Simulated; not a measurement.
# Charge state +1 of F_i (6-fold void) in K2TiF6 (P-3m1), part 2 of 2

One charge state (+1) of a self-interstitial in K2TiF6 (P-3m1), run in a cell of 54 host atoms with 1 F put in.

Plane-wave PAW DFT, PBEsol; relaxation and single points of a defect supercell at fixed charge in a uniform background.

So far: Starting point; Relaxation, PBEsol.

**3. Single point**

Level of this step: plane-wave PAW DFT, PBEsol; single point of a charged defect supercell on the structure relaxed with PBEsol.

The relaxed structure is kept and the sampling changed to a 2×2×2 shifted mesh. This run also reports how far each state near the gap is spread, and the spin density at the nuclei.

The sampling is now a 2×2×2 shifted mesh.

The input, qp1_M2.point/input.yaml:

```yaml
crystal:
  checkpoint: "../qp1_M2.relax.run"
  host: checkpoint
total_charge: 1
basis:
  ecutwfc: 420
  xc_grid: 2
hamiltonian:
  xc: pbesol
kpoints:
  mp_grid: { grid: [2, 2, 2], shift: [0.5, 0.5, 0.5] }
magnetization:
  spin_polarized: true
  initial_magnetization: 2
  spin_locking: { lock_magnetization: hard }
scf:
  occupations: { method: fermi_dirac, width: 0.01 }
  max_iter: 100
output:
  forces: true
  eigenvalues: true
  charged_corrections:
    epsilon: [2.35, 2.35, 2.3]
    static_epsilon: [9.46, 9.46, 10.69]
    defect_position: [0.0, 1.0, 0.25]
  eigenstates: { localisation: true }
  populations: true
  efg: {}
  band_densities: [{ bands: [v1, v1] }, { bands: [c1, c1] }]
  write_density: true
  write_potential: true
  volumetric_format: npy
checkpoint:
  read: "../qp1_M2.relax.run"
  write: "../qp1_M2.point.run"
  compress: false
  write_wavefunctions: false
  write_every: 100000
```

Command:

```
$ dft run input.yaml --threads 4 --pin off --max-ram 7536MiB --backend cpu --events-out ev --progress --plain --runs-dir out
```

Numbers of over 12 decimals in the logs are rounded to 6 here.

The program printed:

```text
[...]
crystal.checkpoint: the structure is that of <dir>, a `relax` run, at its step 14: its result, under pbesol at a charge of 1 e; 55 atoms read, 0 with a starting moment; crystal.structure_sha256 for this input is
[...]
Crystal: 55 atoms, lattice volume = 785.695 Å³
Basis set: ecut = 420 eV, 15427 PW (Γ), exchange–correlation on 144×144×128 points (8 copies of the dense FFT grid, shifted against one another)
Bands: 275, of which v1, the nominal top of the filled ones, is band 219 counted from 1 (218 counted from 0)
Symmetry: 1 space group operations
[...]
k-points: 4 of 8 (time reversal used)
[...]
Stability of the state it starts from, as read at its close in the collinear treatment: not read negative (Ritz values of 1 − χ₀K, real part plus size of imaginary part, from 1.0 to 1.1, by its mixing steps under no symmetry); [...]
Starting moments: Σ|m| = 2 μB on 55 of 55 sites; this step starts from the density that it was given
[...]
iter 1 solved again at ethr=1.30e-8 eV; its pass at ethr=3.10e-3 eV (dr2=5.71e-5 eV) is discarded
[...]
SCF iter   5: F=-62725.984017 eV  HF=-62725.984017 eV  |F-HF|=3.38e-9  |Δ(HF+E_count)|=   2.27e-9  Δρ=1.14e-6 (↑1.02e-6 ↓1.14e-6)  dr2=2.26e-8  dr2_m=2.39e-9  M=2.000 μB ∫|m|=2.180 μB  ethr=2.28e-11  ⟨swp⟩=9.6  Hψ=11798  notcnv=0
SCF 1 converged in 5 iterations: F = -62725.984017 eV  dr2 = 2.26e-8
[...]
SCF converged after 5 iterations
Magnetization: 2.0000 μB (220.0000 up, 218.0000 down)
Absolute magnetization: 2.1811 μB (∫|ρ↑−ρ↓|, with the PAW one-centre terms)
[...]
Per-site moments (μB) at R_I (Å): [(-0.000212812, 1.150942), (-0.000345894, 1.139833), (-0.000230969, 1.139019), [... 52 left out ...]
Free energy (F): -62725.984017 eV
[...]
Internal energy: -62725.984017 eV  (E = F + TS)
E sigma→0 (E₀):  -62725.984017 eV
Fermi energy:    2.194042 (↑ 4.021519, ↓ 2.190918) eV
[...]
--- Forces (eV/Å), atoms counted from 1 ---
  atom   1  K      0.00264754    -0.00101852    -0.00316457
  atom   2  K     -0.00061097     0.00038245     0.00004938
  [... 4 atoms left out ...]
  atom   7  Ti    -0.00178338    -0.01442635     0.00867453
  [... 2 atoms left out ...]
  atom  10  F      0.00526514     0.00213117    -0.00795484
  [... 2 atoms left out ...]
  atom  13  F     -0.00131436     0.00058830     0.00310511
  [... 4 atoms left out ...]
  atom  18  F      0.00096312    -0.00337030     0.00200890
  atom  19  F      0.00054424     0.00724556     0.00466221
  [... 4 atoms left out ...]
  atom  24  F      0.00213996     0.00223076     0.00108354
  atom  25  F     -0.00165254    -0.00087151     0.00030336
  [... 8 atoms left out ...]
  atom  34  Ti    -0.00344321    -0.01043801    -0.00304973
  [... 20 atoms left out ...]
  atom  55  F      0.00558556     0.00700973    -0.00167638
  max |Σ_I F_I| component: 3.41e-5 eV/Å
--- PAW observables at the nuclei: V_zz in 10²¹ V/m², potentials from the cell's mean, atoms counted from 1 ---
  atom   1  K  V_zz =    +0.735828   η = 0.0507   by run symmetry: allowed
            electrostatic potential = -2064.846732 V   contact ρ = 34664.518730 e/Å³   contact ρ_s (e/Å³): all electrons -0.005213, valence -0.005290
  [... 10 lines on atoms farther from the defect left out ...]
  atom   7  Ti V_zz =    +4.265492   η = 0.7858   by run symmetry: allowed
[...]
atom  10  F  V_zz =   +11.445842   η = 0.6611   by run symmetry: allowed
[...]
atom  13  F  V_zz =    +3.615048   η = 0.2972   by run symmetry: allowed
[...]
atom  18  F  V_zz =    +7.597418   η = 0.9339   by run symmetry: allowed
[...]
atom  19  F  V_zz =   +11.828519   η = 0.6336   by run symmetry: allowed
[...]
atom  24  F  V_zz =    +8.084675   η = 0.8745   by run symmetry: allowed
[...]
atom  25  F  V_zz =    +3.639075   η = 0.3391   by run symmetry: allowed
[...]
atom  34  Ti V_zz =    +4.233796   η = 0.7305   by run symmetry: allowed
[...]
atom  55  F  V_zz =   -25.611213   η = 0.1157   by run symmetry: allowed
[...]
F Makov-Payne    = n/a  (the rows are of the electrons' constant alone; dft place-levels tells what screens the charge)
[...]
--- Band table (eV; the first three rows and the last of 8) ---
[...]
[... further k-points left out ...]
--- Löwdin populations: 55 sites ---
  site symbol       q [e]    m [muB]
     0      K      8.1710    -0.0007
     1      K      8.1731    -0.0009
  [... 4 atoms left out ...]
     6     Ti     10.4494    -0.0196
  [... 2 atoms left out ...]
     9      F      7.3771     0.3092
  [... 2 atoms left out ...]
    12      F      7.4688     0.0005
  [... 4 atoms left out ...]
    17      F      7.4061     0.2273
    18      F      7.3736     0.3167
  [... 4 atoms left out ...]
    23      F      7.4031     0.2369
    24      F      7.4685     0.0001
  [... 8 atoms left out ...]
    33     Ti     10.4493    -0.0189
  [... 20 atoms left out ...]
    54      F      7.0347     0.8950
  spilling = 0.002846 (of n_electrons = 438.000000)
--- Band densities, each state counted as filled ---
  window                                       electrons  max residual (eV)  cut levels
  bands: [v1, v1]                    1.000000 + 1.000000             1.4e-4           0
  bands: [c1, c1]                    1.000000 + 1.000000             1.3e-4           0
```

Wall time 2.1 min (4 threads of Arm Neoverse V1, shared host); peak memory 4.3 GiB.

Reading the cycles: dr2 is the Hartree energy of the density residual (eV), the measure of convergence; HF is the Harris–Foulkes estimate of the energy, which meets the free energy F at convergence.

Under PBEsol at a 2×2×2 shifted mesh the largest force component on this structure is 0.01 eV/Å.

States next to the filling edge at the first k-point, on the run's own zero (eigenstates.tsv). The participation number counts the atoms that a state is spread over, of 55; bands count from 0.

```csv
spin,band,energy (eV),occupation,participation,largest share on,share
down,212,1.722,1.00,20.0,F15,0.08
down,213,1.730,1.00,22.1,F39,0.07
down,214,1.749,1.00,21.1,F44,0.07
down,215,1.758,1.00,18.7,F21,0.10
down,216,1.782,1.00,19.0,F22,0.09
down,217,1.820,1.00,24.1,F23,0.05
down,218,2.571,0.00,4.0,F55,0.43
down,219,2.600,0.00,3.9,F55,0.43
down,220,6.251,0.00,3.1,Ti7,0.47
down,221,6.333,0.00,3.3,Ti7,0.42
down,222,6.384,0.00,3.3,Ti34,0.44
up,214,1.719,1.00,20.0,F15,0.08
up,215,1.727,1.00,21.7,F39,0.07
up,216,1.748,1.00,21.0,F39,0.06
up,217,1.755,1.00,17.6,F21,0.11
up,218,1.781,1.00,18.9,F22,0.10
up,219,1.819,1.00,24.1,F23,0.05
up,220,6.234,0.00,3.1,Ti7,0.49
up,221,6.316,0.00,3.2,Ti34,0.42
up,222,6.382,0.00,3.3,Ti7,0.43
up,223,6.405,0.00,3.0,Ti34,0.49
up,224,6.434,0.00,2.7,Ti7,0.57
```

Under PBEsol at the first k-point of a 2×2×2 shifted mesh, the highest filled state is spin down, spread over 24 of 55 atoms, and the lowest empty one, 0.75 eV above it, is spin down, spread over 4 of 55 atoms.

Löwdin populations of the atoms near the centre, and their excess over far atoms of the same element, which can also hold differences between inequivalent host sites (the log counts sites from 0):

```csv
atom,distance from the centre (Å),electrons,excess
F55,0.12,7.035,-0.458
F18,2.00,7.406,-0.087
F24,2.04,7.403,-0.090
F10,2.06,7.377,-0.116
F19,2.11,7.374,-0.120
F25,2.41,7.468,-0.025
F13,2.44,7.469,-0.024
Ti34,2.57,10.449,0.001
```

The largest moments in the atoms' spheres: F55 0.88, F19 0.30, F10 0.29, F24 0.22, F18 0.21, F52 0.01 μB.

Isotropic hyperfine couplings from the contact spin densities (Fermi contact term with core polarisation, no dipolar part), the largest:

```csv
atom,isotope,distance from the centre (Å),contact spin density (e/Å³),A (MHz)
F19,19F,2.11,0.292,90.9
F10,19F,2.06,0.282,87.8
F24,19F,2.04,0.206,64.1
F18,19F,2.00,0.197,61.3
F55,19F,0.12,0.129,40.1
F13,19F,2.44,-0.0198,-6.2
F25,19F,2.41,-0.0195,-6.1
Ti7,47Ti,2.57,-0.0594,1.1
Ti34,47Ti,2.57,-0.0561,1.0
F23,19F,4.60,0.00324,1.0
```

Spin density in the ac plane at fractional y = 0.000, through the centre, with atoms of K and Ti and F within 0.45 Å of it.

Ten even steps from '_' (0.0 e/Å³) to '@' (2.1 e/Å³), each cell a mean:
```
________________________________________________________
________________________________________________________
________________________________________________________
________________________________________________________
________________________________________________________
________________________________________________________
________________________________________________________
________________________________________________________
________________________________________________________
________________________________________________________
________________________________________________________
________________________________________________________
________________________________________________________
________....____________________________________________
______..::______________________________________________
________..______________________________________________
--..__________________________________________________..
@@==__________________________________________________++
++::__________________________________________________==
..______________________________________________________
________________________________________________::______
______________________________________________....______
______________________________________________..________
________________________________________________________
```
Columns run along a (9.9 Å), rows up along c (9.3 Å). Atoms in or near the plane, at fractional coordinates: K at (0.66, 0.35), K at (0.34, 0.15), Ti at (0.00, 0.97), F at (0.16, 0.40), F at (0.84, 0.10), K at (0.65, 0.85), K at (0.34, 0.65), Ti at (0.00, 0.53), F at (0.16, 0.87), F at (0.83, 0.63), F at (0.01, 0.25).

Electrostatic potential energy in the ac plane at fractional y = 0.000, through the centre, with atoms of K and Ti and F within 0.45 Å of it. With pseudopotentials it is smooth inside the atoms' cores, unlike the true potential.

Ten even steps from '_' (-41 eV) to '@' (10 eV), each cell a mean:
```
__..--##@@@@@@@@@@@@@@@@@@@@@@@@@@%%%%%%@@@@@@@@%%##--..
..::==++==++@@@@@@@@@@@@@@@@@@@@##++--==##%%@@@@@@##==..
==++**::__..**@@@@@@@@@@@@@@@@%%++..____==%%@@@@@@%%##++
%%%%%%::__..**@@@@@@@@@@@@@@@@%%==______--##@@@@@@@@@@%%
@@@@@@##++**@@@@@@@@@@@@@@@@@@%%**::..::++%%@@@@@@@@@@@@
@@@@@@@@@@@@@@@@%%##%%%%@@@@@@@@%%##****%%@@@@@@@@@@@@@@
@@@@@@@@@@@@@@%%++----**%%@@@@@@@@@@%%@@@@@@@@%%%%@@@@@@
@@@@@@@@@@@@%%**::____::##@@@@@@@@@@@@@@@@@@++..::##@@@@
**##%%@@@@@@%%**..____::**@@@@@@@@@@@@@@@@%%::____==##**
::==##%%@@@@@@##==..::==%%@@@@@@@@@@@@@@@@@@++..::++==::
__::++%%@@@@@@%%##****%%@@@@@@@@@@@@@@@@@@@@@@####++::__
__::++%%@@@@@@@@@@@@@@@@@@@@@@@@@@@@@@@@@@@@@@@@%%++::__
::==**##++##@@@@@@@@@@@@@@@@@@@@@@%%%%%%%%@@@@@@%%##==::
++####::__::##@@@@@@@@@@@@@@@@@@##++--==##%%@@@@@@%%##**
%%%%##::__..##@@@@@@@@@@@@@@@@%%++..____==##@@@@@@@@@@%%
%%@@@@**==**@@@@@@@@@@@@@@@@@@%%++______--##@@@@@@@@@@@@
::++%%@@@@@@@@@@@@@@@@@@@@@@@@%%**--....++%%@@@@@@@@%%++
__..##@@@@@@@@@@%%%%%%%%@@@@@@@@%%##****%%@@@@@@@@@@##..
__::##@@@@@@@@%%++----**%%@@@@@@@@@@%%@@@@@@@@@@@@@@##..
++##@@@@@@@@%%**::____::##@@@@@@@@@@@@@@@@@@@@####@@@@##
%%@@@@@@@@@@%%**..____::**@@@@@@@@@@@@@@@@@@**....++@@@@
##%%%%@@@@@@@@##--....==##@@@@@@@@@@@@@@@@@@==____--%%%%
--==##%%@@@@@@%%##****%%@@@@@@@@@@@@@@@@@@@@##::::****==
__..==##@@@@@@@@@@@@@@@@@@@@@@@@@@@@@@@@@@@@@@@@%%##==..
```
Columns run along a (9.9 Å; values clipped at the 3rd and 97th percentile), rows up along c (9.3 Å). Atoms in or near the plane, at fractional coordinates: K at (0.66, 0.35), K at (0.34, 0.15), Ti at (0.00, 0.97), F at (0.16, 0.40), F at (0.84, 0.10), K at (0.65, 0.85), K at (0.34, 0.65), Ti at (0.00, 0.53), F at (0.16, 0.87), F at (0.83, 0.63), F at (0.01, 0.25).

Valence density in the ac plane at fractional y = 0.000, through the centre, with atoms of K and Ti and F within 0.45 Å of it. It is the smooth field of the valence electrons, not physical close to the nuclei.

Ten steps, logarithmic in the rise over the least value, from '_' (0 e/Å³) to '@' (12 e/Å³), each cell a mean:
```
@@%%**----::..__________________..::::::..____....::**%%
%%##++++****--..______________..--++**++--..____..::==##
====++##@@@@**::______________::++######++--______..::==
..::==##@@%%++::______________::++######**--______......
__..::==**++--..______________..==**##**++::____________
____....::::....::----::________::======::........______
____________..--++****==::________..........--====::..__
____________..==**####**==..____________..--**%%##++::..
::::....____..==######**==..____________..==##@@@@**--::
**++::..____..--++****++--______________..--**%%##++++**
@@##--..______..--====--..________________..--======##@@
@@##==::::....____....______________________....::==##@@
##++==++++==::..________________..::::::..______..::++##
----==##@@##==..______________..--++**++==..____....::--
..::==##@@%%++..______________::++######++--______......
------++##**--..______________::++######**--..____....::
##**--::--::..________________..==**##**++::______..--**
@@%%++..______..::--::..________::--====::..______..++%%
@@##==..______::==****==::________......____......::==##
++==::..____..==**####**--..______________..--==++----==
::::..______..==######**==..______________::++%%%%**--::
........____..--++##**++--________________--**@@@@##==::
++==::..______..--====--..________________::++####++====
%%%%++::..________....______________________::------++%%
```
Columns run along a (9.9 Å), rows up along c (9.3 Å). Atoms in or near the plane, at fractional coordinates: K at (0.66, 0.35), K at (0.34, 0.15), Ti at (0.00, 0.97), F at (0.16, 0.40), F at (0.84, 0.10), K at (0.65, 0.85), K at (0.34, 0.65), Ti at (0.00, 0.53), F at (0.16, 0.87), F at (0.83, 0.63), F at (0.01, 0.25).

From the caveats of place-levels on the PBEsol run of this state at a 2×2×2 shifted mesh, each cut to its opening words:

- charge +1 (2 μB): it parts from the run at its places by a charge that spreads by about 1.9 Å along one vector (1.6 Å or more is wide), by its potential at epsilon [2.35, 2.35, [...]
- charge +1 (2 μB): its alignment with the host at atomic sites is doubtful: the cell is too small to show whether the defect's potential has decayed: take a larger one
- charge +1 (2 μB): flagged: stability check not made

**4. Outcome**

- charge: +1
- total moment: 2.00 μB, locked in the input
- energy over the lowest state of this charge, uncorrected: 1.16 eV
- energy gained in the first finished relaxation of this state as set up: 1.76 eV, from the start as set up
- largest displacement from the places given at the start: 0.46 Å
- neighbours of F55: F 2.01, F 2.02, F 2.09, F 2.10, F 2.43, F 2.43 Å
- correction by place-levels, image charge and alignment (PBEsol): 0.39 eV
- highest filled state at the first k-point: spin down, spread over 24 of 55 atoms
- lowest empty state at the first k-point: 0.75 eV above it, spin down, spread over 4 of 55 atoms
- largest moment in an atom's sphere: 0.88 μB on F55
- largest contact hyperfine coupling: 91 MHz (19F, F19)

At charge +1 the cell relaxes by 1.76 eV from its start (a figure that depends in part on that start) in its first finished relaxation; after the last one (PBEsol) atoms stand up to 0.46 Å from the places given at the start; at the first k-point the highest filled state is spread over 24 of 55 atoms and the lowest empty one lies 0.75 eV above it. place-levels (PBEsol) holds charge +1 at 0 μB (lowest) and 2 μB (1.30 eV over the lowest), and puts (+1/0) at 0.75 eV above the valence top, with a gap of 5.01 eV. Another run of this charge, with another spin or start, lies 1.16 eV lower under PBEsol at a 2×2×2 shifted mesh, so this is not the ground state. The energy fell by 1.761 eV from the randomly displaced start; against the sites as typed, F13 ends farthest off, by 0.46 Å, once the mean shift is taken out. What this leaves open: PBEsol makes the gap too small and tends to spread out bound carriers.

[Logs are printed without paths, hosts, clocks, repeated set-up lines and the standing remarks that a program may print on its own settings, such as how far it seeks lower states.]

[Hosts, paths, dates, database ids (printed as entryN), source tags and the programs' standing remarks are cut or masked in the printed files.]

[A defect's name tells the site on which it was built; relaxed atoms can leave that site.]

[For some hosts the program warned that the k-mesh of the response run may be too coarse for force constants and the static dielectric constant; such warnings are not shown here.]
